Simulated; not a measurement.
# Charge state −1 of Ag_Si in SiO2 (P3_121), part 2 of 2

Aim: the structure, spin and electronic states of Ag_Si in SiO2 (P3_121) with charge −1. The model is a cell of 72 host atoms with 1 Si taken out and 1 Ag put in.

Plane-wave PAW DFT, r2SCAN; relaxation and single points of a defect supercell at fixed charge in a uniform background.

So far: The starting structure; Geometry, r2SCAN.

### Step 3. Single point

Level of this step: plane-wave PAW DFT, r2SCAN; single point of a charged defect supercell on the structure relaxed with r2SCAN; PAW set soft_1.

Defect states can disperse in a cell of this size, so the energy is taken again at a 2×2×2 shifted mesh, on the relaxed structure. This run also reports how far each state near the gap is spread, and the spin density at the nuclei.

The sampling is now a 2×2×2 shifted mesh.

Input file qm1_M2.point/input.yaml:

```yaml
crystal:
  checkpoint: "../qm1_M2.relax.run"
  host: checkpoint
total_charge: -1
basis:
  ecutwfc: 500
  xc_grid: 2
hamiltonian:
  xc: r2scan
  pseudopotentials: { kind: paw, paw: { folder: soft_1 } }
kpoints:
  mp_grid: { grid: [2, 2, 2], shift: [0.5, 0.5, 0.5] }
magnetization:
  spin_polarized: true
  initial_magnetization: 2
  spin_locking: { lock_magnetization: hard }
scf:
  occupations: { method: fermi_dirac, width: 0.01 }
  max_iter: 100
output:
  forces: true
  eigenvalues: true
  charged_corrections:
    epsilon: [2.49, 2.49, 2.52]
    static_epsilon: [4.64, 4.64, 4.86]
    defect_position: [0.265514, 0.265514, 0.5]
  eigenstates: { localisation: true }
  populations: true
  efg: {}
  band_densities: [{ bands: [v1, v1] }, { bands: [c1, c1] }]
  write_density: true
  write_potential: true
  volumetric_format: npy
  elf: true
checkpoint:
  read: "../qm1_M2.relax.run"
  write: "../qm1_M2.point.run"
  compress: false
  write_wavefunctions: false
  write_every: 100000
```

On the command line:

```sh
dft run input.yaml --threads 4 --pin off --max-ram 15073MiB --backend cpu --events-out ev --progress --plain --runs-dir out
```

Numbers of over 12 decimals in the logs are rounded to 6 here.

The program printed:

```text
[...]
crystal.checkpoint: the structure is that of <dir>, a `relax` run, at its step 13: its result, under r2scan at a charge of -1 e; 72 atoms read, 0 with a starting moment; crystal.structure_sha256 for this input is
Ag: output.efg is read without spin–orbit coupling, which moves field gradients at and beside such atoms by some per cent and up to a factor of two; PAW files take it under magnetization.noncollinear and magnetization.spin_orbit
[...]
Crystal: 72 atoms, lattice volume = 908.797 Å³
Basis set: ecut = 500 eV, 23025 PW (Γ), exchange–correlation on 144×144×160 points (8 copies of the dense FFT grid, shifted against one another)
Bands: 273, of which v1, the nominal top of the filled ones, is band 200 counted from 1 (199 counted from 0)
Symmetry: 1 space group operations
[...]
k-points: 4 of 8 (time reversal used)
[...]
Stability of the state it starts from, as read at its close in the collinear treatment: not read, because the mixer in use, unlike msr1, does not test its closes by its own steps (another_mixer); its run was given moments
Starting moments: Σ|m| = 2 μB on 72 of 72 sites; this step starts from the density that it was given
[...]
SCF iter   5: F=-49670.510198 eV  HF=-49670.510198 eV  |F-HF|=6.66e-9  |Δ(HF+E_count)|=   8.76e-8  Δρ=1.54e-6 (↑1.48e-6 ↓1.54e-6)  dr2=7.45e-8  dr2_τ=6.14e-10  dr2_m=1.84e-9  M=2.000 μB ∫|m|=2.183 μB  ethr=2.50e-11  ⟨swp⟩=12.8  Hψ=14908  notcnv=0
SCF 1 converged in 5 iterations: F = -49670.510198 eV  dr2 = 7.45e-8
[...]
this state was not tested for a lower state beside it, because the mixer in use, unlike msr1, does not test its closes by its own steps (another_mixer; see scf.mixing.algorithm and scf.lower_state_search)
SCF converged after 5 iterations
Magnetization: 2.0000 μB (201.0000 up, 199.0000 down)
Absolute magnetization: 2.1819 μB (∫|ρ↑−ρ↓|, with the PAW one-centre terms)
[...]
Per-site moments (μB) at R_I (Å): [(6.656956556299893e-6, 0.666414), (0.000610749, 0.663498), (-4.245692652846265e-5, 0.664350), [... 69 left out ...]
Free energy (F): -49670.510198 eV
[...]
Internal energy: -49670.510198 eV  (E = F + TS)
E sigma→0 (E₀):  -49670.510198 eV
Fermi energy:    4.060422 (↑ 6.449777, ↓ 3.900375) eV
[...]
--- Forces (eV/Å), atoms counted from 1 ---
  atom   1  Si    -0.00199797    -0.00262900     0.00446848
  atom   2  Si    -0.00047287    -0.00186928     0.00418250
  [... 1 atom left out ...]
  atom   4  O      0.00266334    -0.00505321     0.00455159
  [... 4 atoms left out ...]
  atom   9  O     -0.00098991     0.00067302     0.00059498
  atom  10  Ag     0.00337160    -0.00054871    -0.00652311
  [... 1 atom left out ...]
  atom  12  Si    -0.00081701     0.00111591    -0.00247475
  [... 1 atom left out ...]
  atom  14  O     -0.00397692     0.00169330     0.00460219
  [... 1 atom left out ...]
  atom  16  O     -0.00554528    -0.00186402    -0.00461165
  [... 15 atoms left out ...]
  atom  32  O     -0.00002504    -0.00084583     0.00099816
  [... 5 atoms left out ...]
  atom  38  Si    -0.00185132     0.00031110     0.00496292
  [... 6 atoms left out ...]
  atom  45  O      0.00069597     0.00207157     0.00365632
  [... 27 atoms left out ...]
  max |Σ_I F_I| component: 8.55e-4 eV/Å
--- PAW observables at the nuclei: V_zz in 10²¹ V/m², potentials from the cell's mean, atoms counted from 1 ---
  [... 2 lines on atoms farther from the defect left out ...]
  atom   2  Si V_zz =    -2.505035   η = 0.3860   by run symmetry: allowed
            electrostatic potential = -1354.777231 V   contact ρ = 12845.997819 e/Å³   contact ρ_s (e/Å³): all electrons -0.088801, valence -0.085671
  [... 2 lines on atoms farther from the defect left out ...]
  atom   4  O  V_zz =   +11.841353   η = 0.7089   by run symmetry: allowed
[...]
atom   9  O  V_zz =    -6.686844   η = 0.9740   by run symmetry: allowed
[...]
atom  10  Ag V_zz =   -17.928526   η = 0.4251   by run symmetry: allowed
[...]
atom  12  Si V_zz =    -2.508552   η = 0.3827   by run symmetry: allowed
[...]
atom  14  O  V_zz =    -6.691564   η = 0.9701   by run symmetry: allowed
[...]
atom  16  O  V_zz =   +11.829397   η = 0.7096   by run symmetry: allowed
[...]
atom  32  O  V_zz =    +9.166310   η = 0.1069   by run symmetry: allowed
[...]
atom  38  Si V_zz =    -2.986533   η = 0.6151   by run symmetry: allowed
[...]
atom  45  O  V_zz =    +9.169715   η = 0.1059   by run symmetry: allowed
[...]
F Makov-Payne    = n/a  (the rows are of the electrons' constant alone; dft place-levels tells what screens the charge)
[...]
--- Band table (eV; the first three rows and the last of 8) ---
[...]
[... further k-points left out ...]
--- Löwdin populations: 72 sites ---
  site symbol       q [e]    m [muB]
     0     Si      2.2051    -0.0001
     1     Si      2.2440    -0.0067
  [... 1 atom left out ...]
     3      O      6.7519     0.4249
  [... 4 atoms left out ...]
     8      O      6.8571     0.1847
     9     Ag     17.6452     0.6984
  [... 1 atom left out ...]
    11     Si      2.2441    -0.0067
  [... 1 atom left out ...]
    13      O      6.8570     0.1847
  [... 1 atom left out ...]
    15      O      6.7522     0.4243
  [... 15 atoms left out ...]
    31      O      6.7868     0.0013
  [... 5 atoms left out ...]
    37     Si      2.2577    -0.0026
  [... 6 atoms left out ...]
    44      O      6.7869     0.0013
  [... 27 atoms left out ...]
  spilling = 0.013089 (of n_electrons = 400.000000)
--- Band densities, each state counted as filled ---
  window                                       electrons  max residual (eV)  cut levels
  bands: [v1, v1]                    1.000000 + 1.000000             4.9e-4           0
  bands: [c1, c1]                    1.000000 + 1.000000             2.8e-4           0
```

It took 4.2 min on 4 threads of Intel Xeon Platinum 8259CL at 2.50GHz (Skylake/Cascade Lake), shared host; peak memory 6.4 GiB.

Under r2SCAN at a 2×2×2 shifted mesh the largest force component on this structure is 0.01 eV/Å.

From eigenstates.tsv, first k-point; energies on the run's zero. The participation number counts the atoms that a state is spread over, of 72; bands count from 0.

```tsv
spin	band	energy (eV)	occupation	participation	largest share on	share
down	193	2.388	1.00	12.3	O9	0.14
down	194	2.732	1.00	7.1	O9	0.21
down	195	2.800	1.00	6.6	O16	0.27
down	196	2.814	1.00	7.5	O14	0.20
down	197	3.084	1.00	6.8	O4	0.22
down	198	3.493	1.00	4.5	O9	0.28
down	199	4.306	0.00	3.9	Ag10	0.36
down	200	5.074	0.00	4.2	Ag10	0.42
down	201	9.540	0.00	62.7	Ag10	0.04
down	202	10.218	0.00	46.2	Ag10	0.06
down	203	10.358	0.00	55.4	O25	0.03
up	195	2.479	1.00	5.0	O16	0.32
up	196	2.560	1.00	8.5	O4	0.18
up	197	2.760	1.00	4.9	Ag10	0.28
up	198	2.829	1.00	7.9	O9	0.20
up	199	3.310	1.00	4.5	O9	0.29
up	200	3.813	1.00	4.8	Ag10	0.36
up	201	9.473	0.00	50.8	Ag10	0.07
up	202	10.104	0.00	35.3	Ag10	0.11
up	203	10.350	0.00	55.5	O25	0.03
up	204	10.414	0.00	53.6	O18	0.04
up	205	10.853	0.00	50.1	Ag10	0.06
```

Under r2SCAN at the first k-point of a 2×2×2 shifted mesh, the highest filled state is spin up, spread over 5 of 72 atoms, and the lowest empty one, 0.49 eV above it, is spin down, spread over 4 of 72 atoms.

Valence electrons by atom (Löwdin), nearest atoms first, with the excess over far atoms of the same element, which can also hold differences between inequivalent host sites (the log counts sites from 0):

```tsv
atom	distance from the centre (Å)	electrons	excess
Ag10	0.51	17.645	-
O4	1.78	6.752	-0.044
O16	1.78	6.752	-0.043
O9	2.18	6.857	0.061
O14	2.18	6.857	0.061
Si2	2.96	2.244	0.037
Si12	2.96	2.244	0.037
O45	3.23	6.787	-0.009
```

The largest moments in the atoms' spheres: Ag10 0.65, O4 0.31, O16 0.31, O14 0.13, O9 0.13, O44 0.01 μB.

Contact couplings A = (2/3) μ0 ge μB gN μN ρs / (2S h), for each element's most abundant magnetic isotope:

```tsv
atom	isotope	distance from the centre (Å)	contact spin density (e/Å³)	A (MHz)
O4	17O	1.78	0.854	-38.4
O16	17O	1.78	0.853	-38.3
Ag10	107Ag	0.51	-1.81	24.4
O9	17O	2.18	0.386	-17.3
O14	17O	2.18	0.385	-17.3
Si2	29Si	2.96	-0.0888	5.8
Si12	29Si	2.96	-0.0888	5.8
O44	17O	4.19	0.113	-5.1
O33	17O	4.19	0.113	-5.1
Si30	29Si	3.30	-0.0311	2.0
```

Spin density in the ac plane at fractional y = 0.266, through the centre, with atoms of Si and O and Ag within 0.45 Å of it.

Values in e/Å³, 13 rows by 16 columns, each cell a mean:
```
0.00 0.00 0.00 0.00 0.00 0.00 0.00 0.00 0.00 0.00 0.00 0.00 0.00 0.00 0.00 0.00
0.00 0.00 0.00 0.00 0.00 0.00 0.00 0.00 0.00 0.00 0.00 0.00 0.00 0.00 0.00 0.00
0.00 0.00 0.00 0.00 0.00 0.00 0.00 0.00 0.00 0.00 0.00 0.00 0.00 0.00 0.00 0.00
0.00 0.00 0.00 0.00 0.00 0.00 0.00 0.00 0.00 0.00 0.00 0.00 0.00 0.00 0.00 0.00
0.00 0.00 0.00 0.00 0.00 0.00 0.00 0.00 0.00 0.00 0.00 0.00 0.00 0.00 0.00 0.00
0.00 0.00 0.00 0.00 0.11 0.04 0.00 0.00 0.00 0.00 0.00 0.00 0.00 0.00 0.00 0.00
0.00 0.00 0.00 0.02 0.28 0.24 0.03 0.16 0.14 0.02 0.00 0.00 0.00 0.00 0.00 0.00
0.00 0.00 0.04 0.05 0.03 0.01 0.01 0.07 0.06 0.02 0.00 0.00 0.00 0.00 0.00 0.00
0.00 0.00 0.01 0.04 0.00 0.00 0.00 0.00 0.00 0.00 0.00 0.00 0.00 0.00 0.00 0.00
0.00 0.00 0.00 0.00 0.00 0.00 0.00 0.00 0.00 0.00 0.00 0.00 0.00 0.00 0.00 0.00
0.00 0.00 0.00 0.00 0.00 0.00 0.00 0.00 0.00 0.00 0.00 0.00 0.00 0.00 0.00 0.00
0.00 0.00 0.00 0.00 0.00 0.00 0.00 0.00 0.00 0.00 0.00 0.00 0.00 0.00 0.00 0.00
0.00 0.00 0.00 0.00 0.00 0.00 0.00 0.00 0.00 0.00 0.00 0.00 0.00 0.00 0.00 0.00
```
Columns run along a (9.8 Å), rows up along c (10.8 Å). Atoms in or near the plane, at fractional coordinates: Si at (0.27, 0.00), Si at (0.01, 0.33), O at (0.48, 0.47), Ag at (0.32, 0.50), Si at (0.00, 0.83), O at (0.14, 0.90), O at (0.43, 0.93), Si at (0.76, 0.00), Si at (0.52, 0.34), O at (0.95, 0.45), Si at (0.78, 0.49), Si at (0.50, 0.83), O at (0.93, 0.94).

Electrostatic potential energy in the ac plane at fractional y = 0.266, through the centre, with atoms of Si and O and Ag within 0.45 Å of it. With pseudopotentials it is smooth inside the atoms' cores, unlike the true potential.

Ten even steps from '_' (-32 eV) to '@' (11 eV), each cell a mean:
```
@@@@@@%%##==__::....--..::##@@@@@@%%##==__::..::::__..**
####%%++::::==----**::____==####%%##++++==--==**::____==
..::==--__..**%%%%%%**--::::..::++**--==##%%%%%%##==--::
--....++++##@@@@@@@@@@##==__..__::**##%%@@@@@@@@@@##--__
..__::##@@@@@@@@@@@@@@%%++..____--##%%@@@@@@@@@@@@##==__
--==**%%@@@@@@@@@@@@@@%%##++--==**%%@@@@@@@@@@@@@@%%##++
%%%%%%@@@@@@@@@@@@@@@@@@@@%%####%%@@@@@@@@@@@@@@@@@@@@%%
@@@@@@@@@@@@@@@@@@@@@@@@@@@@@@@@@@@@@@@@@@@@@@@@@@@@@@@@
@@@@@@@@@@@@@@@@@@@@@@@@@@@@@@@@@@@@@@@@@@@@@@@@@@@@@@@@
@@@@@@@@@@@@%%%%##%%%%@@@@@@@@@@@@@@@@@@%%%%##%%%%@@@@@@
@@@@@@@@@@%%**--::--**%%@@@@@@@@@@@@@@%%++::..--**%%@@@@
@@@@@@@@@@##--::::::==##++::--##@@@@%%**....--__==**++##
**@@@@@@@@%%==::::::==**..____==@@@@%%**....--__::..____
==##%%%%@@%%##++==++##%%==....++##%%%%##++::::==++..____
::::==####++##%%%%@@@@@@%%**--::--**##==--**##%%%%##==--
______++**++##@@@@@@@@@@##==__..__--**====%%@@@@@@%%**::
____..**%%%%@@@@@@@@@@@@%%++..__..==%%%%@@@@@@@@@@%%##::
====**%%@@@@@@@@@@@@@@@@%%##++++**##%%@@@@@@@@@@@@@@%%**
####%%@@@@@@@@@@@@@@@@@@@@@@%%%%%%@@@@@@@@@@@@@@@@@@@@%%
@@@@@@@@@@@@@@@@@@@@@@@@@@@@@@@@@@@@@@@@@@@@@@@@@@@@@@@@
@@@@@@@@@@@@@@@@@@@@@@@@@@@@@@@@@@@@@@@@@@@@@@@@@@@@@@@@
@@@@@@@@@@%%##**##%%%%@@@@@@@@@@@@@@@@%%##**##%%%%@@@@@@
@@@@@@@@%%**::....==##@@@@@@@@@@@@@@%%++::....==##@@@@@@
@@@@@@@@##--__==--..**%%@@@@@@@@@@@@##--..++::..**##%%@@
```
Columns run along a (9.8 Å; values clipped at the 3rd and 97th percentile), rows up along c (10.8 Å). Atoms in or near the plane, at fractional coordinates: Si at (0.27, 0.00), Si at (0.01, 0.33), O at (0.48, 0.47), Ag at (0.32, 0.50), Si at (0.00, 0.83), O at (0.14, 0.90), O at (0.43, 0.93), Si at (0.76, 0.00), Si at (0.52, 0.34), O at (0.95, 0.45), Si at (0.78, 0.49), Si at (0.50, 0.83), O at (0.93, 0.94).

Valence density in the ac plane at fractional y = 0.266, through the centre, with atoms of Si and O and Ag within 0.45 Å of it. It is the smooth field of the valence electrons, not physical close to the nuclei.

Values in e/Å³, 13 rows by 16 columns, each cell a mean:
```
0.3 0.4 1.3 1.0 0.3 1.0 3.7 2.3 0.3 0.3 0.7 0.7 0.3 1.2 4.3 2.4
0.3 0.9 2.6 1.4 0.2 0.4 1.5 1.3 0.3 0.6 1.4 0.8 0.2 0.3 1.3 1.0
0.3 0.3 0.3 0.2 0.0 0.0 0.1 0.3 0.4 0.4 0.2 0.1 0.0 0.0 0.1 0.3
0.4 0.2 0.1 0.1 0.1 0.0 0.0 0.3 0.8 0.5 0.1 0.0 0.0 0.0 0.1 0.2
0.1 0.0 0.1 0.2 0.3 0.1 0.0 0.1 0.2 0.1 0.1 0.1 0.1 0.1 0.0 0.1
0.0 0.0 0.1 0.4 1.8 1.3 0.2 0.3 0.2 0.1 0.1 0.2 0.3 0.2 0.1 0.1
0.6 0.1 0.1 1.1 6.3 4.4 0.9 4.0 3.2 0.3 0.1 0.3 0.2 0.4 2.1 3.3
0.9 0.2 0.5 0.8 0.9 0.6 0.4 2.2 2.0 0.4 0.6 1.2 0.6 0.4 2.3 3.9
0.3 0.4 0.9 1.1 0.3 0.1 0.1 0.3 0.3 0.3 0.8 1.4 0.5 0.1 0.2 0.4
0.7 0.4 0.2 0.1 0.0 0.0 0.0 0.3 0.8 0.5 0.2 0.1 0.1 0.0 0.1 0.3
0.4 0.2 0.1 0.0 0.1 0.0 0.0 0.1 0.4 0.2 0.1 0.0 0.1 0.0 0.0 0.2
0.0 0.0 0.1 0.2 0.3 0.2 0.1 0.0 0.0 0.0 0.1 0.2 0.2 0.1 0.0 0.0
0.1 0.0 0.1 0.2 0.2 0.3 0.4 0.2 0.0 0.0 0.1 0.2 0.2 0.4 0.6 0.3
```
Columns run along a (9.8 Å), rows up along c (10.8 Å). Atoms in or near the plane, at fractional coordinates: Si at (0.27, 0.00), Si at (0.01, 0.33), O at (0.48, 0.47), Ag at (0.32, 0.50), Si at (0.00, 0.83), O at (0.14, 0.90), O at (0.43, 0.93), Si at (0.76, 0.00), Si at (0.52, 0.34), O at (0.95, 0.45), Si at (0.78, 0.49), Si at (0.50, 0.83), O at (0.93, 0.94).

From the caveats of place-levels on the r2SCAN run of this state at a 2×2×2 shifted mesh, each cut to its opening words:

- charge −1 (2 μB): its alignment with the host at atomic sites is doubtful: the mean over the far sites moves by -0.0516 eV from their farther parts to their nearer, more than [...]
- charge −1 (2 μB): flagged: stability check not made

### Step 4. What came out

```json
{"charge": "−1", "total moment": "2.00 μB, locked in the input", "energy over the lowest state of this charge, uncorrected": "0.21 eV", "energy gained in the first finished relaxation of this state as set up": "16.26 eV, from the randomly displaced start", "largest displacement from the ideal sites": "0.80 Å", "neighbours of Ag10": "O 1.99, O 1.99, O 2.09, O 2.09, Si 3.17, Si 3.18 Å", "correction by place-levels, image charge and alignment (r2SCAN)": "0.19 eV", "move of Ag10 off its site": "0.52 Å", "highest filled state at the first k-point": "spin up, spread over 5 of 72 atoms", "lowest empty state at the first k-point": "0.49 eV above it, spin down, spread over 4 of 72 atoms", "largest moment in an atom's sphere": "0.65 μB on Ag10", "largest contact hyperfine coupling": "-38 MHz (17O, O4)"}
```

What this shows: At charge −1 the cell relaxes by 16.26 eV from its start (a figure that depends in part on that start) in its first finished relaxation; after the last one (r2SCAN) atoms stand up to 0.80 Å from the ideal sites; at the first k-point the highest filled state is spread over 5 of 72 atoms and the lowest empty one lies 0.49 eV above it. place-levels (r2SCAN) holds charge −1 at 0 μB (lowest) and 2 μB (0.20 eV over the lowest), and puts (0/−1) at 1.73 eV and (−1/−2) at 3.62 eV above the valence top, with a gap of 6.60 eV. Another run of this charge, with another spin or start, lies 0.21 eV lower under r2SCAN at a 2×2×2 shifted mesh, so this is not the ground state. The energy fell by 16.257 eV from the randomly displaced start; against the sites as typed, O9 ends farthest off, by 0.80 Å, once the mean shift is taken out. Keep in mind: r2SCAN makes the gap too small and tends to spread out bound carriers; spin–orbit coupling, which can matter with heavy atoms, is left out.

[Logs are printed without paths, hosts, clocks, repeated set-up lines and the standing remarks that a program may print on its own settings, such as how far it seeks lower states.]

[Hosts, paths, dates, database ids (printed as entryN), source tags and the programs' standing remarks are cut or masked in the printed files.]

[A defect's name tells the site on which it was built; relaxed atoms can leave that site.]

[For some hosts the program warned that the k-mesh of the response run may be too coarse for force constants and the static dielectric constant; such warnings are not shown here.]
